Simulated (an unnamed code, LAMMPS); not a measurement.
# Electronic structure of aqueous Zn2+ and SO4 2-, 2.2 mol of salt per kg of water at 330 K (165 atoms)

Wanted: forces, charges and levels of aqueous Zn2+ and SO4 2-, 2.2 mol of salt per kg of water at 330 K (165 atoms).

Main program and level: unnamed code; Kohn-Sham DFT, LDA, PAW (set soft_2), plane waves.

## (1) The starting structure

The cell holds 165 atoms: 59 O, 2 S, 102 H and 2 Zn. Cell: a = 11.508 Å, b = 11.508 Å, c = 11.508 Å, α = 90.0°, β = 90.0°, γ = 90.0°. 51 H2O, 2 Zn2+, 2 SO4 2- placed at random, at 1.35 g/cm³; overlaps pushed apart, then 10 ps at 420 K with divalent ions of Li, Roberts, Chakravorty and Merz (J. Chem. Theory Comput. 9, 2733 (2013)); MMFF94 bonds, angles, torsions, charges and radii (Halgren, J. Comput. Chem. 17, 490 (1996)) in harmonic and 12-6 forms; SPC/E water (Berendsen, Grigera and Straatsma, J. Phys. Chem. 91, 6269 (1987)). Snapshot after 20 ps at 330 K and fixed volume.

What the set-up can't give: The network of contacts between molecules at the start is that of the classical potential that made the cell, and needn't be the one that DFT or experiment would give. The functional has no dispersion term, which matters for the binding between molecules or layers, where LDA binds through overlap of densities alone. The density was typed from a rule of thumb and may lie off the real one at this temperature. The Brillouin zone is sampled at Γ only, in a cell whose shortest periodic width is 12 Å.

## (2) The classical run that made the cell

A classical potential makes the cell.

This step: classical MD, divalent ions of Li, Roberts, Chakravorty and Merz (J. Chem. Theory Comput. 9, 2733 (2013)); MMFF94 bonds, angles, torsions, charges and radii (Halgren, J. Comput. Chem. 17, 490 (1996)) in harmonic and 12-6 forms; SPC/E water (Berendsen, Grigera and Straatsma, J. Phys. Chem. 91, 6269 (1987)) (LAMMPS 22 Jul 2025 - Update 4).

Input file in.lmp:

```
# aqueous Zn2+ and SO4 2-, 2.2 mol of salt per kg of water
units real
atom_style full
boundary p p p
bond_style harmonic
angle_style harmonic
dihedral_style opls
improper_style harmonic
special_bonds lj 0 0 0.5 coul 0 0 0.75
read_data data.lmp
neigh_modify delay 0 every 1 check yes one 4000
comm_modify cutoff 12.0
timestep 0.5
thermo_style custom step time temp pe press density
thermo_modify norm yes
# push overlapping molecules apart
pair_style soft 2.6
pair_coeff * * 0.0
variable a equal ramp(1,60)
fix ad all adapt 1 pair soft a * * v_a
velocity all create 420 784451 mom yes dist gaussian
fix lim all nve/limit 0.03
fix lan all langevin 420 420 50 784452 zero yes
thermo 1000
run 3000 post no
unfix ad
pair_style lj/cut/coul/long 9.0
pair_modify mix arithmetic tail yes
pair_coeff 1 1 0.0763 3.0960   # O
pair_coeff 2 2 0.2681 3.4180   # S
pair_coeff 3 3 0.1553 3.1660   # O
pair_coeff 4 4 0.0000 1.0000   # H
pair_coeff 5 5 0.0035 2.2736   # Zn
kspace_style pppm 1.0e-4
# [... 18 lines left out ...]
compute msd all msd com yes
thermo 5000
fix md all nvt temp 330 330 100
run 20000 post no
print "== T330: mean square displacement over the hold $(c_msd[4]:%.2f) A^2"
unfix md
uncompute msd
write_dump all custom T330.dump id type xs ys zs modify sort id
```

Launch:

```
> lmp -in in.lmp -log none -nocite
```

Output:

```text
LAMMPS (22 Jul 2025 - Update 4)
Reading data file ...
  orthogonal box = (0 0 0) to (11.50753 11.50753 11.50753)
  165 atoms
  orthogonal box = (0 0 0) to (11.50753 11.50753 11.50753)
  110 bonds
  63 angles
   Step          Time           Temp          PotEng         Press         Density
         0   0              420            0.62767782     4592.9115      1.3529986
      1000   500            434.73132      1.5460959      57528.02       1.3529986
      2000   1000           396.82312      1.4671451      61076.971      1.3529986
      3000   1500           388.13324      1.3446969      85007.401      1.3529986
3000 steps with 165 atoms
PPPM initialization ...
  G vector (1/distance) = 0.31069373
  grid = 8 8 8
  estimated relative force accuracy = 5.6357308e-05
   Step          Time           Temp          PotEng         Press         Density
      3000   1500           388.13324     -3.6731361      59135.262      1.3529986
      3100   1550           388.13324     -12.691916     -5497.8442      1.3529986
      3200   1600           388.13324     -13.186455     -1077.1859      1.3529986
      3300   1650           388.13324     -13.39794       578.80958      1.3529986
300 steps with 165 atoms
Minimization stats:
  Stopping criterion = max iterations
  Energy initial, next-to-last, final =
     -3.67313613348639  -13.3966981128235  -13.3979397134302
  Force two-norm initial, final = 816.69546 15.38022
  Iterations, force evaluations = 300 587
   Step          Time           Temp          PotEng         Press         Density
         0   0              420           -13.39794       1046.117       1.3529986
      1000   500            367.17525     -12.138772     -3398.5779      1.3529986
      2000   1000           436.86458     -12.030946      13118.274      1.3529986
2000 steps with 165 atoms
   Step          Time           Temp          PotEng         Press         Density
      2000   1000           634.03355     -12.55059      -6026.3375      1.3529986
[... 5 lines left out ...]
10000 steps with 165 atoms
   Step          Time           Temp          PotEng         Press         Density
[... 4 lines left out ...]
5000 steps with 165 atoms
   Step          Time           Temp          PotEng         Press         Density
[... 2 lines left out ...]
     25000   24000          324.95413     -12.655304      3910.8081      1.3529986
     30000   29000          358.78477     -12.611425     -5935.2742      1.3529986
     35000   34000          413.64189     -12.78502      -2272.4503      1.3529986
     37000   36000          382.94901     -12.708369      3032.035       1.3529986
20000 steps with 165 atoms
== T330: mean square displacement over the hold 14.89 A^2
```

The input also reads data.lmp (atoms, bonds and types; not printed here).

## (3) Plane-wave single point

The electrons are solved once, with the atoms held.

Input file input.yaml:

```yaml
crystal:
  lattice:
    - [11.50753, 0.0, 0.0]
    - [0.0, 11.50753, 0.0]
    - [0.0, 0.0, 11.50753]
  atoms:
    - { symbol: O, position: [0.50274, 0.74717, 0.64209] }
    - { symbol: S, position: [0.54781, 0.6411, 0.6132] }
    - { symbol: O, position: [0.47602, 0.55115, 0.65683] }
    - { symbol: O, position: [0.65934, 0.62571, 0.66857] }
    - { symbol: O, position: [0.56579, 0.64102, 0.48928] }
    - { symbol: O, position: [0.14713, 0.4534, 0.95233] }
    - { symbol: S, position: [0.11579, 0.47634, 0.06932] }
    - { symbol: O, position: [0.19773, 0.41911, 0.14199] }
    - { symbol: O, position: [0.99461, 0.45714, 0.10032] }
    - { symbol: O, position: [0.11025, 0.59963, 0.08969] }
    - { symbol: O, position: [0.23362, 0.19944, 0.09678] }
    - { symbol: H, position: [0.24339, 0.14741, 0.16569] }
    - { symbol: H, position: [0.22876, 0.28205, 0.12332] }
    - { symbol: O, position: [0.68764, 0.80445, 0.4174] }
    - { symbol: H, position: [0.653, 0.73835, 0.46193] }
    - { symbol: H, position: [0.63556, 0.87377, 0.42326] }
    - { symbol: O, position: [0.91714, 0.87465, 0.937] }
    - { symbol: H, position: [0.8968, 0.95383, 0.96648] }
    - { symbol: H, position: [0.87234, 0.85841, 0.86433] }
    - { symbol: O, position: [0.47867, 0.02768, 0.40267] }
    - { symbol: H, position: [0.5157, 0.01245, 0.4798] }
    - { symbol: H, position: [0.53842, 0.05804, 0.34736] }
    - { symbol: O, position: [0.6581, 0.5943, 0.88893] }
    - { symbol: H, position: [0.65599, 0.62715, 0.8085] }
    - { symbol: H, position: [0.7407, 0.58284, 0.91338] }
    - { symbol: O, position: [0.20715, 0.66618, 0.36397] }
    - { symbol: H, position: [0.26499, 0.7169, 0.40439] }
    - { symbol: H, position: [0.23395, 0.6507, 0.28277] }
    - { symbol: O, position: [0.00497, 0.38943, 0.4717] }
    - { symbol: H, position: [0.94122, 0.43253, 0.51207] }
    - { symbol: H, position: [0.01605, 0.31199, 0.50954] }
    - { symbol: O, position: [0.30681, 0.59332, 0.81985] }
    [... 127 atom lines left out ...]
    - { symbol: H, position: [0.06054, 0.5023, 0.85274] }
    - { symbol: O, position: [0.63064, 0.88344, 0.87703] }
    - { symbol: H, position: [0.69409, 0.86344, 0.82113] }
    - { symbol: H, position: [0.56216, 0.83188, 0.86278] }
    - { symbol: Zn, position: [0.95909, 0.60237, 0.14967] }
    - { symbol: Zn, position: [0.37705, 0.46452, 0.72755] }
kpoints:
  mp_grid: { grid: [1, 1, 1] }
hamiltonian:
  xc: lda
scf:
  occupations: { method: gaussian, width: 0.05 }
output:
  forces: true
  stress: true
  populations: true
  dos:
    method: { smearing: { sigma: 0.1 } }
    de: 0.1
    projected: { site_lists: { H: [H], O: [O], S: [S], Zn: [Zn] } }
  eigenvalues: true
  write_density: true
  write_potential: true
  volumetric_format: npy
```

Launch:

```
> dft run input.yaml --threads 8 --pin off --max-ram 15872MiB --backend cpu --events-out ev --progress --plain --runs-dir out
```

Output:

```text
Engine: dft, aarch64-unknown-linux-gnu
Pseudopotentials: kind: paw
Pseudopotential: O, paw, valence charge 6, recommended cutoff 420 eV (normal), O.paw
Pseudopotential: S, paw, valence charge 6, recommended cutoff 420 eV (normal), S.paw
Pseudopotential: H, paw, valence charge 1, recommended cutoff 420 eV (normal), H.paw
Pseudopotential: Zn, paw, valence charge 12, recommended cutoff 420 eV (normal), Zn.paw
[... 3 lines on functional and potentials left out ...]
Crystal: 165 atoms, lattice volume = 1523.864 Å³
Basis set: ecut = 420 eV, 29711 PW (Γ)
Bands: 411, of which v1, the nominal top of the filled ones, is band 246 counted from 1 (245 counted from 0)
Symmetry: 1 space group operations
Space group: P1 (ITA 1), of the structure as read, at distance tolerance 1.2e-4 Å
k-points: 1
[... 12 lines on functional and potentials left out ...]
Initial density: superposition of atomic densities (neutral atoms: chi_scale 0, normalization atom), corrected by the library's trained network
Initial wavefunctions: pseudopotential atomic-orbital guess
Functional: x = slater, c = lda
SCF iter   1: F=—  HF=-42597.909457 eV  |F-HF|=—  |Δ(HF+E_count)|=         —  Δρ=8.84e-3  dr2=9.00e-1  ethr=1.77e-3  ⟨swp⟩=6.0  Hψ=1924  notcnv=0  defer=74
preconditioner: auto → Resta (q_TF=auto, 2.260 Å⁻¹)  ε∞=2.5  [insulator: Δε(μ)=3.479 eV  Ē_g=17.403 eV  σ=0.050 eV  W_gap=1.00  n_scr=304 (ndim 8)  ℏωp=21.0 eV  f_vac=0.239  D(μ)=0.00/eV (n_scr^D=0)  ε∞_Penn≈2.5]
SCF iter   2: F=—  HF=-42597.617612 eV  |F-HF|=—  |Δ(HF+E_count)|=   2.92e-1  Δρ=4.10e-3  dr2=1.53e-1  ethr=1.83e-4  ⟨swp⟩=2.0  Hψ=665  notcnv=0  defer=158
SCF iter   3: F=—  HF=-42597.568915 eV  |F-HF|=—  |Δ(HF+E_count)|=   4.87e-2  Δρ=1.42e-3  dr2=3.21e-2  ethr=3.12e-5  ⟨swp⟩=2.0  Hψ=453  notcnv=0  defer=158
SCF iter   4: F=—  HF=-42597.560074 eV  |F-HF|=—  |Δ(HF+E_count)|=   8.84e-3  Δρ=3.75e-4  dr2=1.90e-3  ethr=6.51e-6  ⟨swp⟩=2.0  Hψ=454  notcnv=0  defer=158
SCF iter   5: F=—  HF=-42597.560013 eV  |F-HF|=—  |Δ(HF+E_count)|=   6.08e-5  Δρ=1.89e-4  dr2=4.96e-4  ethr=3.85e-7  ⟨swp⟩=2.0  Hψ=498  notcnv=0  defer=158
SCF iter   6: F=—  HF=-42597.560096 eV  |F-HF|=—  |Δ(HF+E_count)|=   8.30e-5  Δρ=9.06e-5  dr2=1.02e-4  ethr=1.01e-7  ⟨swp⟩=2.0  Hψ=659  notcnv=0  defer=158
SCF iter   7: F=—  HF=-42597.560093 eV  |F-HF|=—  |Δ(HF+E_count)|=   3.25e-6  Δρ=2.35e-5  dr2=8.68e-6  ethr=2.08e-8  ⟨swp⟩=2.0  Hψ=499  notcnv=0  defer=158
SCF iter   8: F=—  HF=-42597.560149 eV  |F-HF|=—  |Δ(HF+E_count)|=   5.63e-5  Δρ=1.19e-5  dr2=1.94e-6  ethr=1.76e-9  ⟨swp⟩=2.0  Hψ=499  notcnv=0  defer=158
SCF iter   9: F=—  HF=-42597.560150 eV  |F-HF|=—  |Δ(HF+E_count)|=   6.08e-7  Δρ=3.30e-6  dr2=1.61e-7  ethr=3.95e-10  ⟨swp⟩=2.0  Hψ=498  notcnv=0  defer=158
SCF iter  10: F=-42597.560150 eV  HF=-42597.560150 eV  |F-HF|=1.28e-8  |Δ(HF+E_count)|=   8.22e-8  Δρ=1.97e-6  dr2=5.28e-8  ethr=2.03e-11  ⟨swp⟩=20.0  Hψ=3731  notcnv=0
SCF 1 converged in 10 iterations: F = -42597.560150 eV  dr2 = 5.28e-8
  greatest PAW one-centre occupation: 0.994 electrons in one spin orbital (limit 2), on the Zn atom at site 164 (counted from 0), in its partial waves of l = 2
SCF converged after 10 iterations
Free energy (F): -42597.560150 eV
Harris-Foulkes:  -42597.560150 eV  (|F-HF|=1.28e-8)
Internal energy: -42597.560150 eV  (E = F + TS)
E sigma→0 (E₀):  -42597.560150 eV
Fermi energy:    0.745648 eV
--- Per-component energies (eV) ---
  E_band       = -4345.879289
  E_kinetic    = 12165.414577
  E_local      = -45921.901135  (includes V_loc(G=0)·N_el)
  E_nonlocal   = 4441.207108
  E_hartree    = 17477.306568
  E_xc         = -5569.587459
  E_vxc        = -6866.498284  (∫ρ·V_xc dr)
  E_paw        = -13442.338921  (= ΣΔE_a)
  E_vpaw       = -3118.752320  (= ΣTr[D̂ρ^β])
  E_aug_tail   = 0.037755  (compensation charges beyond the density's cutoff)
  E_ewald      = -11756.837688
  E_core_change = 9.139045  (= ΣΔE_core)
  E_smearing   = -0.000000  (= −TS)
  E_closure    = 0.000000  (closes the sum)
  Σ components = -42597.560150   (vs F -42597.560150, Δ=0.00e0)
--- Forces (eV/Å), atoms counted from 1 ---
  atom   1  O     -2.48587494     7.12063212     1.08112356
  atom   2  S      2.20471118    -5.39309982    -0.49729324
  atom   3  O      1.26033391     0.78143985    -2.12652525
  atom   4  O      2.91741562     0.44794249     0.81235383
  atom   5  O      0.15667642    -1.30979390    -2.04708321
  atom   6  O      0.02784228    -0.95916869    -2.83326525
  atom   7  S     -0.86936069     1.68626994     0.51341826
  atom   8  O      1.14869619    -1.64702246     2.03743544
  atom   9  O     -1.25281166    -5.88003417    -1.05850798
  atom  10  O      4.51268800     3.51215279    -0.47834672
  atom  11  O     -0.18140636    -0.55369653     0.50563994
  atom  12  H     -0.12311725     0.49824113    -0.41383365
  atom  13  H     -0.03068993    -0.83933845    -0.22463860
  atom  14  O      0.12477748     1.28536332    -0.00505063
[...]
atom 164  Zn    -2.82782180     2.01994822     2.10374594
  atom 165  Zn    -2.13968819    -1.66452517     1.06190041
  max |Σ_I F_I| component: 2.03e-4 eV/Å
--- Stress (GPa, compression-positive) ---
        0.541188      -0.068209      -0.391195
       -0.068209       0.473292       0.003851
       -0.391195       0.003851      -0.398360
  P = ⅓ Tr σ = 0.2054 GPa (2.054 kbar)
--- Band table (eV) ---
  k-point 0: bands = ["-26.4023", "-26.3395", "-22.3495", "-22.1033", [... 395 levels ...], "11.7137", "11.7654", "11.8044", "11.8263", "11.9025", "11.9200", "11.9497", "11.9818", "12.0081", "12.0577", "12.0745", "12.1412"]
--- Löwdin populations: 165 sites ---
  site symbol       q [e]
     0      O      6.7279
     1      S      3.3821
     2      O      6.8402
[...]
164     Zn     10.4471
  spilling = 0.011500 (of n_electrons = 492.000000)
```

The job ended after 14 s (8 threads of Arm Neoverse V2, shared host; peak memory 1.9 GiB; 1.7 min of CPU time).

In the SCF lines HF is the Harris–Foulkes energy and dr2 the Hartree energy of the density residual, in eV; the loop may stop once dr2 is under the threshold and the program's other checks hold. Hψ counts applications of the Hamiltonian.

The run gave:

| Item | Value |
| --- | --- |
| free energy | -42597.5601 eV |
| free energy per atom | -258.1670 eV/atom |
| SCF cycles | 10 |
| pressure | 0.2054 GPa |
| r.m.s. force component | 0.829 eV/Å |
| longest force | 7.619 eV/Å |
| Fermi energy | 0.7456 eV |
| gap (highest filled to lowest empty level) | 3.534 eV |
| spilling of the projection | 0.0115 |

Neighbours are counted within 1.21 Å (H-O), 1.88 Å (O-S), 2.48 Å (O-Zn).

Length of the force by element and coordination:

```
element  coordination  atoms  mean length of the force (eV/Å)  spread   least  most
      H           all    102                            0.687   0.294   0.130  1.31
      O           all     59                             1.28    1.45  0.0499  7.62
      O             1      5                             3.79    1.93    2.44  7.62
      O             2     45                            0.907    1.18  0.0499  6.10
      O             3      9                             1.75   0.574   0.382  2.55
      S           all      2                             3.91    1.94    1.97  5.85
     Zn           all      2                             3.49   0.575    2.91  4.06
```

Löwdin charges by element and coordination (they lack the spilled electrons, 0.034 e an atom on average):

```
element  coordination  atoms  mean charge (e)  spread   least    most
      H           all    102            0.387  0.0136   0.364   0.427
      O           all     59           -0.713  0.0422  -0.852  -0.636
      O             1      5           -0.732  0.0111  -0.750  -0.715
      O             2     45           -0.704   0.043  -0.852  -0.636
      O             3      9           -0.751  0.0155  -0.770  -0.722
      S           all      2             2.59  0.0243    2.57    2.62
     Zn           all      2             1.55   0.001    1.55    1.55
```

States in the cell by windows of 1 eV, zero at the Fermi level; the larger projections on atomic orbitals stand beside the total:

```
from (eV)  to (eV)  total   O p   H s  O s  Zn d
      -18      -13    0.0   0.0   0.0  0.0   0.0
      -13      -12    4.0   1.9   0.4  1.2   0.1
      -12      -11    0.9   0.5   0.1  0.1   0.0
      -11      -10   13.8   8.7   2.5  1.0   0.2
      -10       -9   47.0  32.6  12.9  0.4   0.2
       -9       -8   51.9  36.4  12.8  1.1   0.5
       -8       -7   15.3  10.1   1.4  0.6   2.8
       -7       -6   34.4  27.0   2.4  2.3   1.9
       -6       -5   44.7  31.9   2.4  3.1   6.7
       -5       -4   43.7  37.3   1.4  2.5   1.9
       -4       -3   75.0  70.9   0.6  0.7   1.9
       -3       -2   40.3  36.9   0.2  0.4   2.4
       -2       -1    2.9   1.5   0.0  0.2   1.1
       -1        1    0.0   0.0   0.0  0.0   0.0
        1        2    2.0   0.1   1.2  0.5   0.0
        2        3    0.7   0.1   0.4  0.1   0.0
        3        4   12.4   1.2   7.0  2.1   0.0
        4        5   23.4   2.6  11.8  3.0   0.0
```

Between -26 and -18 eV lie 114 more states.

The levels nearest the highest filled one (over half full), pooled over k-points and spins:

```
level less the highest filled one (eV)  occupation
                                -0.672           2
                                -0.635           2
                                -0.527           2
                                -0.420           2
                                -0.239           2
                                     0           2
                                  3.53           0
                                  4.80           0
                                  4.89           0
                                  4.99           0
                                  5.20           0
                                  5.26           0
```

Valence density in the ab plane at fractional z = 0.154, with atoms of O and H and Zn within 0.2 Å of it. It is the smooth field of the valence electrons, not physical close to the nuclei.

Values in e/Å³, 13 rows by 16 columns, each cell a mean:
```
 0  0  0  0  0  0  1  0  0  0  0  1  4  1  0  0
 0  0  0  0  0  2  4  1  0  0  0  1  3  1  0  0
 2  0  0  0  0  0  0  0  0  0  0  0  0  0  0  2
 1  0  0  0  0  0  0  0  0  1  2  0  0  0  0  2
 1  0  0  0  0  0  0  0  0  0  0  0  1  1  1  8
 1  1  0  0  0  0  0  0  0  0  0  0  1  1  1 11
 1  0  1  1  0  0  1  1  0  0  0  0  0  0  0  1
 1  0  2  5  1  1  4  2  0  0  0  0  0  0  0  1
 0  0  0  1  0  0  0  0  0  0  0  0  0  0  0  0
 1  0  0  1  0  0  0  0  0  0  0  0  0  0  0  1
 0  0  0  1  1  0  0  0  0  0  0  0  0  0  0  0
 0  0  0  0  0  0  0  0  0  0  0  0  0  0  0  0
 0  0  0  0  0  0  0  0  0  0  0  0  0  0  0  0
```
Columns run along a (11.5 Å), rows up along b (11.5 Å). Atoms in or near the plane, at fractional coordinates: O at (0.20, 0.42), H at (0.24, 0.15), O at (0.78, 0.92), O at (0.38, 0.88), O at (0.41, 0.43), H at (0.33, 0.43), H at (0.63, 0.07), H at (0.05, 0.80), H at (0.02, 0.28), Zn at (0.96, 0.60).

(Part 1 of 2 ends here.)

[Logs are printed without paths, hosts, clocks, repeated set-up lines and the standing remarks that a program may print on its own settings, such as how far it seeks lower states.]

[Hosts, paths, dates, database ids (printed as entryN), source tags and the programs' standing remarks are cut or masked in the printed files.]

[The MMFF94 radii named for the starting cell were scaled by 0.96; in molecules described by MMFF94, hydrogen bound to N, O or S took a small fixed 12-6 site in their place.]
